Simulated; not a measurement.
## Charge state +1 of Mg_i (4-fold void) in MgH2 (P4_2/mnm)

Wanted: the geometry of Mg_i (4-fold void) at charge +1 in MgH2 (P4_2/mnm), and the states that it brings. We take a cell of 72 host atoms with 1 Mg put in.

Main program and level: unnamed code; plane-wave PAW DFT, PBEsol and r2SCAN; relaxation and single points of a defect supercell at fixed charge in a uniform background.

This is a report of a sequence of runs, with most program output left out.

## Step 1: Set-up

The cell holds 73 atoms: 25 Mg and 48 H. Cell: a = 8.954 Å, b = 8.954 Å, c = 9.023 Å, α = 90.0°, β = 90.0°, γ = 90.0°. It derives from MgH2 (space group P4_2/mnm). Nearest the centre at fractional (0.250, 0.000, 0.750): Mg73 at 0.00 Å, H33 at 1.79 Å, H36 at 1.79 Å, H16 at 1.79 Å, H17 at 1.79 Å, Mg14 at 2.36 Å, Mg31 at 2.36 Å, Mg50 at 2.36 Å. The cell carries charge +1.

Known beforehand: the electronic dielectric constant, (4.16, 4.16, 4.21), and the static one, (11.89, 11.89, 8.50), from a response run on this crystal (DFPT, PBEsol) at that run's own cell.

The cell's shortest repeat is 9.0 Å.

The total moment is held at 1 μB.

## Step 2: Geometry, PBEsol

Each atom starts 0.05 Å or so off its site in a random direction: a symmetric start keeps its symmetry, and would miss off-centre moves and Jahn–Teller distortions. Forces are taken at one point at (¼, ¼, ¼). The cell holds 1 electron fewer than the neutral one, with a uniform background that keeps it neutral on the whole. The electron count is odd, so at least one spin is unpaired; this run locks the moment at 1 μB.

qp1_M1.relax/input.yaml

```yaml
crystal:
  lattice:
    - [8.95437031, 0.0, 0.0]
    - [0.0, 8.95437031, 0.0]
    - [0.0, 0.0, 9.0232221]
  atoms:
    - { symbol: Mg, position: [0.25, 0.25, 0.16666667] }
    - { symbol: Mg, position: [0.0, 0.0, 0.0] }
    - { symbol: H, position: [0.34777188, 0.34777188, 0.0] }
    - { symbol: H, position: [0.40222812, 0.09777188, 0.16666667] }
    - { symbol: H, position: [0.15222812, 0.15222812, 0.0] }
    - { symbol: H, position: [0.09777188, 0.40222812, 0.16666667] }
    - { symbol: Mg, position: [0.25, 0.25, 0.5] }
    - { symbol: Mg, position: [0.0, 0.0, 0.33333333] }
    - { symbol: H, position: [0.34777188, 0.34777188, 0.33333333] }
    - { symbol: H, position: [0.40222812, 0.09777188, 0.5] }
    - { symbol: H, position: [0.15222812, 0.15222812, 0.33333333] }
    - { symbol: H, position: [0.09777188, 0.40222812, 0.5] }
    - { symbol: Mg, position: [0.25, 0.25, 0.83333333] }
    - { symbol: Mg, position: [0.0, 0.0, 0.66666667] }
    - { symbol: H, position: [0.34777188, 0.34777188, 0.66666667] }
    - { symbol: H, position: [0.40222812, 0.09777188, 0.83333333] }
    - { symbol: H, position: [0.15222812, 0.15222812, 0.66666667] }
    - { symbol: H, position: [0.09777188, 0.40222812, 0.83333333] }
    - { symbol: Mg, position: [0.25, 0.75, 0.16666667] }
    - { symbol: Mg, position: [0.0, 0.5, 0.0] }
    - { symbol: H, position: [0.34777188, 0.84777188, 0.0] }
    - { symbol: H, position: [0.40222812, 0.59777188, 0.16666667] }
    - { symbol: H, position: [0.15222812, 0.65222812, 0.0] }
    - { symbol: H, position: [0.09777188, 0.90222812, 0.16666667] }
    - { symbol: Mg, position: [0.25, 0.75, 0.5] }
    - { symbol: Mg, position: [0.0, 0.5, 0.33333333] }
    - { symbol: H, position: [0.34777188, 0.84777188, 0.33333333] }
    - { symbol: H, position: [0.40222812, 0.59777188, 0.5] }
    - { symbol: H, position: [0.15222812, 0.65222812, 0.33333333] }
    - { symbol: H, position: [0.09777188, 0.90222812, 0.5] }
    - { symbol: Mg, position: [0.25, 0.75, 0.83333333] }
    - { symbol: Mg, position: [0.0, 0.5, 0.66666667] }
    - { symbol: H, position: [0.34777188, 0.84777188, 0.66666667] }
    - { symbol: H, position: [0.40222812, 0.59777188, 0.83333333] }
    - { symbol: H, position: [0.15222812, 0.65222812, 0.66666667] }
    - { symbol: H, position: [0.09777188, 0.90222812, 0.83333333] }
    - { symbol: Mg, position: [0.75, 0.25, 0.16666667] }
    - { symbol: Mg, position: [0.5, 0.0, 0.0] }
    - { symbol: H, position: [0.84777188, 0.34777188, 0.0] }
    - { symbol: H, position: [0.90222812, 0.09777188, 0.16666667] }
    - { symbol: H, position: [0.65222812, 0.15222812, 0.0] }
    - { symbol: H, position: [0.59777188, 0.40222812, 0.16666667] }
    - { symbol: Mg, position: [0.75, 0.25, 0.5] }
    - { symbol: Mg, position: [0.5, 0.0, 0.33333333] }
    - { symbol: H, position: [0.84777188, 0.34777188, 0.33333333] }
    - { symbol: H, position: [0.90222812, 0.09777188, 0.5] }
    - { symbol: H, position: [0.65222812, 0.15222812, 0.33333333] }
    - { symbol: H, position: [0.59777188, 0.40222812, 0.5] }
    - { symbol: Mg, position: [0.75, 0.25, 0.83333333] }
    - { symbol: Mg, position: [0.5, 0.0, 0.66666667] }
    - { symbol: H, position: [0.84777188, 0.34777188, 0.66666667] }
    - { symbol: H, position: [0.90222812, 0.09777188, 0.83333333] }
    - { symbol: H, position: [0.65222812, 0.15222812, 0.66666667] }
    - { symbol: H, position: [0.59777188, 0.40222812, 0.83333333] }
    - { symbol: Mg, position: [0.75, 0.75, 0.16666667] }
    - { symbol: Mg, position: [0.5, 0.5, 0.0] }
    - { symbol: H, position: [0.84777188, 0.84777188, 0.0] }
    - { symbol: H, position: [0.90222812, 0.59777188, 0.16666667] }
    - { symbol: H, position: [0.65222812, 0.65222812, 0.0] }
    - { symbol: H, position: [0.59777188, 0.90222812, 0.16666667] }
    - { symbol: Mg, position: [0.75, 0.75, 0.5] }
    - { symbol: Mg, position: [0.5, 0.5, 0.33333333] }
    - { symbol: H, position: [0.84777188, 0.84777188, 0.33333333] }
    - { symbol: H, position: [0.90222812, 0.59777188, 0.5] }
    - { symbol: H, position: [0.65222812, 0.65222812, 0.33333333] }
    - { symbol: H, position: [0.59777188, 0.90222812, 0.5] }
    - { symbol: Mg, position: [0.75, 0.75, 0.83333333] }
    - { symbol: Mg, position: [0.5, 0.5, 0.66666667] }
    - { symbol: H, position: [0.84777188, 0.84777188, 0.66666667] }
    - { symbol: H, position: [0.90222812, 0.59777188, 0.83333333] }
    - { symbol: H, position: [0.65222812, 0.65222812, 0.66666667] }
    - { symbol: H, position: [0.59777188, 0.90222812, 0.83333333] }
    - { symbol: Mg, position: [0.25, 0.0, 0.75] }
  host:
    repeats: [2, 2, 3]
    atoms:
      - { symbol: Mg, position: [0.5, 0.5, 0.5] }
      - { symbol: Mg, position: [0.0, 0.0, 0.0] }
      - { symbol: H, position: [0.69554375, 0.69554375, 0.0] }
      - { symbol: H, position: [0.80445625, 0.19554375, 0.5] }
      - { symbol: H, position: [0.30445625, 0.30445625, 0.0] }
      - { symbol: H, position: [0.19554375, 0.80445625, 0.5] }
total_charge: 1
basis:
  ecutwfc: 420
  xc_grid: 2
hamiltonian:
  xc: pbesol
kpoints:
  mp_grid: { grid: [1, 1, 1], shift: [0.25, 0.25, 0.25] }
magnetization:
  spin_polarized: true
  initial_magnetization: 1
  spin_locking: { lock_magnetization: hard }
scf:
  occupations: { method: fixed }
  max_iter: 60
output:
  forces: true
  charged_corrections:
    epsilon: [4.16, 4.16, 4.21]
    static_epsilon: [11.89, 11.89, 8.5]
    defect_position: [0.25, 0.0, 0.75]
relax:
  f_tol: 0.02
  max_steps: 80
  random_displacement: { amplitude: 0.05, seed: 7797 }
checkpoint:
  write: "../qp1_M1.relax.run"
  compress: false
  write_wavefunctions: true
  write_every: 100000
```

Started as:

```
$ dft run input.yaml --threads 4 --pin off --max-ram 7536MiB --backend cpu --events-out ev --progress --plain --runs-dir out
```

It took 30 s on 4 threads of Intel Xeon 6975P-C (Granite Rapids), shared host; peak memory 1.9 GiB; 1.8 min of CPU time.

The steps of the relaxation:

| step | energy less that of the first step (eV) | largest force component (eV/Å) |
| --- | --- | --- |
| 1 | 0.0000 | 3.9024 |
| 2 | -2.6426 | 1.5730 |
| 3 | -3.3829 | 0.2688 |
| 4 | -3.5938 | 0.2431 |
| 5 | -3.6633 | 0.1304 |
| 6 | -3.7044 | 0.0234 |
| 7 | -3.7083 | 0.0071 |

The atoms that moved most (Å, from the sites as typed, ahead of the random displacement, the mean shift of all atoms taken out):

| atom | dx | dy | dz | length |
| --- | --- | --- | --- | --- |
| Mg73 | -0.001 | -0.003 | 0.726 | 0.726 |
| Mg31 | -0.176 | -0.496 | -0.007 | 0.527 |
| Mg13 | 0.172 | 0.488 | -0.006 | 0.517 |
| H21 | -0.106 | 0.086 | -0.244 | 0.280 |
| Mg14 | -0.244 | 0.041 | -0.071 | 0.257 |
| Mg50 | 0.240 | -0.040 | -0.064 | 0.252 |
| H17 | 0.096 | -0.079 | 0.218 | 0.251 |
| H5 | 0.116 | -0.104 | -0.196 | 0.250 |

The largest force component ends at 0.0071 eV/Å, within the tolerance of 0.02 eV/Å. The energy fell by 3.71 eV, counted from the randomly displaced start.

Neighbours of Mg73 at the end:

| atom | distance (Å) |
| --- | --- |
| H36 | 1.855 |
| H16 | 1.856 |
| H17 | 1.962 |
| H21 | 1.967 |
| H33 | 1.974 |
| H5 | 1.987 |
| Mg13 | 2.735 |
| Mg31 | 2.738 |

## Step 3: Single point on the relaxed structure

The relaxed structure is kept and the sampling changed to a 2×2×2 shifted mesh. This run also reports how far each state near the gap is spread, and the spin density at the nuclei.

The sampling is now a 2×2×2 shifted mesh.

qp1_M1.point/input.yaml

```yaml
crystal:
  checkpoint: "../qp1_M1.relax.run"
  host: checkpoint
total_charge: 1
basis:
  ecutwfc: 420
  xc_grid: 2
hamiltonian:
  xc: pbesol
kpoints:
  mp_grid: { grid: [2, 2, 2], shift: [0.5, 0.5, 0.5] }
magnetization:
  spin_polarized: true
  initial_magnetization: 1
  spin_locking: { lock_magnetization: hard }
scf:
  occupations: { method: fermi_dirac, width: 0.01 }
  max_iter: 60
output:
  forces: true
  eigenvalues: true
  charged_corrections:
    epsilon: [4.16, 4.16, 4.21]
    static_epsilon: [11.89, 11.89, 8.5]
    defect_position: [0.25, 0.0, 0.75]
  eigenstates: { localisation: true }
  populations: true
  efg: {}
checkpoint:
  read: "../qp1_M1.relax.run"
  write: "../qp1_M1.point.run"
  compress: false
  write_wavefunctions: false
  write_every: 100000
```

It took 38 s on 4 threads; peak memory 3.3 GiB; 2.4 min of CPU time.

Under PBEsol at a 2×2×2 shifted mesh the largest force component on this structure is 0.06 eV/Å.

From eigenstates.tsv, first k-point; energies on the run's zero. The participation number counts the atoms that a state is spread over, of 73; bands count from 0.

| spin | band | energy (eV) | occupation | participation | largest share on | share |
| --- | --- | --- | --- | --- | --- | --- |
| down | 142 | 1.794 | 1.00 | 43.3 | H57 | 0.04 |
| down | 143 | 1.843 | 1.00 | 35.2 | H70 | 0.06 |
| down | 144 | 1.903 | 1.00 | 39.4 | H71 | 0.05 |
| down | 145 | 1.925 | 1.00 | 31.3 | H11 | 0.06 |
| down | 146 | 2.028 | 1.00 | 31.0 | H10 | 0.06 |
| down | 147 | 2.211 | 1.00 | 35.4 | H65 | 0.06 |
| down | 148 | 5.861 | 0.00 | 66.9 | Mg31 | 0.02 |
| down | 149 | 6.436 | 0.00 | 49.3 | H36 | 0.04 |
| down | 150 | 6.551 | 0.00 | 63.3 | H21 | 0.03 |
| down | 151 | 6.698 | 0.00 | 64.9 | H35 | 0.02 |
| down | 152 | 6.750 | 0.00 | 64.4 | H17 | 0.03 |
| up | 143 | 1.830 | 1.00 | 35.5 | H70 | 0.06 |
| up | 144 | 1.889 | 1.00 | 39.2 | H71 | 0.05 |
| up | 145 | 1.911 | 1.00 | 31.5 | H11 | 0.06 |
| up | 146 | 2.014 | 1.00 | 31.1 | H10 | 0.06 |
| up | 147 | 2.198 | 1.00 | 35.4 | H65 | 0.06 |
| up | 148 | 5.780 | 1.00 | 66.7 | Mg31 | 0.02 |
| up | 149 | 6.354 | 0.00 | 48.7 | H36 | 0.04 |
| up | 150 | 6.477 | 0.00 | 62.7 | H17 | 0.03 |
| up | 151 | 6.628 | 0.00 | 64.5 | H16 | 0.03 |
| up | 152 | 6.678 | 0.00 | 65.0 | H17 | 0.03 |
| up | 153 | 6.736 | 0.00 | 48.3 | Mg13 | 0.05 |

Under PBEsol at the first k-point of a 2×2×2 shifted mesh, the highest filled state is spin up, spread over 67 of 73 atoms, and the lowest empty one, 0.08 eV above it, is spin down, spread over 67 of 73 atoms.

Valence electrons by atom (Löwdin), nearest atoms first, with the excess over far atoms of the same element, which can also hold differences between inequivalent host sites (the log counts sites from 0):

| atom | distance from the centre (Å) | electrons | excess |
| --- | --- | --- | --- |
| Mg73 | 0.72 | 8.657 | 0.082 |
| H17 | 1.59 | 1.652 | -0.015 |
| H33 | 1.60 | 1.653 | -0.014 |
| H16 | 1.99 | 1.639 | -0.028 |
| H36 | 2.00 | 1.638 | -0.029 |
| H21 | 2.50 | 1.653 | -0.014 |
| H5 | 2.53 | 1.654 | -0.013 |
| Mg50 | 2.61 | 8.604 | 0.029 |

The atoms' spheres hold 0.12 of the 1 μB, none over 0.01 μB.

Contact couplings A = (2/3) μ0 ge μB gN μN ρs / (2S h), for each element's most abundant magnetic isotope:

| atom | isotope | distance from the centre (Å) | contact spin density (e/Å³) | A (MHz) |
| --- | --- | --- | --- | --- |
| Mg31 | 25Mg | 2.84 | 0.471 | -19.1 |
| Mg13 | 25Mg | 2.83 | 0.462 | -18.8 |
| Mg14 | 25Mg | 2.62 | 0.451 | -18.3 |
| Mg38 | 25Mg | 3.37 | 0.448 | -18.2 |
| Mg50 | 25Mg | 2.61 | 0.423 | -17.1 |
| Mg2 | 25Mg | 3.37 | 0.422 | -17.1 |
| Mg1 | 25Mg | 4.34 | 0.404 | -16.4 |
| Mg19 | 25Mg | 4.33 | 0.403 | -16.4 |
| Mg25 | 25Mg | 3.15 | 0.401 | -16.3 |
| Mg7 | 25Mg | 3.14 | 0.401 | -16.3 |

## Step 4: Single point, r2SCAN

r2SCAN on the same structure is run to see how far the result rests on the functional, though not on the errors that semilocal functionals share; the sampling changes too, to one point at (¼, ¼, ¼), so differences hold both changes.

The sampling is now one point at (¼, ¼, ¼).

qp1_M1.r2scan/input.yaml

```yaml
crystal:
  checkpoint: "../qp1_M1.relax.run"
  host: checkpoint
total_charge: 1
basis:
  ecutwfc: 500
  xc_grid: 2
hamiltonian:
  xc: r2scan
kpoints:
  mp_grid: { grid: [1, 1, 1], shift: [0.25, 0.25, 0.25] }
magnetization:
  spin_polarized: true
  initial_magnetization: 1
  spin_locking: { lock_magnetization: hard }
scf:
  occupations: { method: fermi_dirac, width: 0.01 }
  max_iter: 60
output:
  forces: true
  eigenvalues: true
  charged_corrections:
    epsilon: [4.16, 4.16, 4.21]
    static_epsilon: [11.89, 11.89, 8.5]
    defect_position: [0.25, 0.0, 0.75]
checkpoint:
  write: "../qp1_M1.r2scan.run"
  compress: false
  write_wavefunctions: false
  write_every: 100000
```

It took 19 s on 4 threads; peak memory 2.5 GiB.

Under r2SCAN at one point at (¼, ¼, ¼) the largest force component on this structure is 0.10 eV/Å, so it isn't at rest in these settings. Filled and empty levels lie 0.16 eV apart, against 0.12 eV under PBEsol at the same k-points.

The atoms' spheres hold 0.13 of the 1 μB, none over 0.01 μB.

From the caveats of place-levels on the PBEsol run of this state at a 2×2×2 shifted mesh, each cut to its opening words:

- charge +1 (1 μB): how wide its charge is, is not read beside other atoms or cores, and a band state would take no correction
- charge +1 (1 μB): its displacements don't fall off away from the defect: farther atoms stand 0.072 Å off the host's places

## Step 5: What came out

```json
{"charge": "+1", "total moment": "1.00 μB, locked in the input", "energy gained in the first finished relaxation of this state as set up": "3.71 eV, from the start as set up", "largest displacement from the places given at the start (PBEsol)": "0.73 Å", "neighbours of Mg73 (PBEsol)": "H 1.86, H 1.86, H 1.96, H 1.97, H 1.97, H 1.99 Å", "highest filled state at the first k-point": "spin up, spread over 67 of 73 atoms", "lowest empty state at the first k-point": "0.08 eV above it, spin down, spread over 67 of 73 atoms"}
```

At charge +1 the cell relaxes by 3.71 eV from its start (a figure that depends in part on that start) in its first finished relaxation; after the last one (PBEsol) atoms stand up to 0.73 Å from the places given at the start; at the first k-point the highest filled state is spread over 67 of 73 atoms and the lowest empty one lies 0.08 eV above it. place-levels (PBEsol) holds charge +1 at 1 μB, and puts (+2/+1) at 3.04 eV and (+1/0) at 3.38 eV above the valence top, with a gap of 3.47 eV. The energy fell by 3.708 eV from the randomly displaced start; against the sites as typed, Mg73 ends farthest off, by 0.73 Å, once the mean shift is taken out. Mg73 ends 0.72 Å from where it was put, so the defect's name tells the start alone. Against a neutral run at the same places, place-levels reads the difference in charge as wide (3.39 Å where it is widest against the cell, wide from 1.56 Å); the carrier so read can be that of either run. Under PBEsol the spin or a carrier reads as spread out; as far as it is, those hyperfine couplings shrink as the cell grows and aren't those of a centre alone. What this leaves open: the images are only 9.0 Å apart; PBEsol makes the gap too small and tends to spread out bound carriers.

[Logs are printed without paths, hosts, clocks, repeated set-up lines and the standing remarks that a program may print on its own settings, such as how far it seeks lower states.]

[Hosts, paths, dates, database ids (printed as entryN), source tags and the programs' standing remarks are cut or masked in the printed files.]

[A defect's name tells the site on which it was built; relaxed atoms can leave that site.]

[For some hosts the program warned that the k-mesh of the response run may be too coarse for force constants and the static dielectric constant; such warnings are not shown here.]
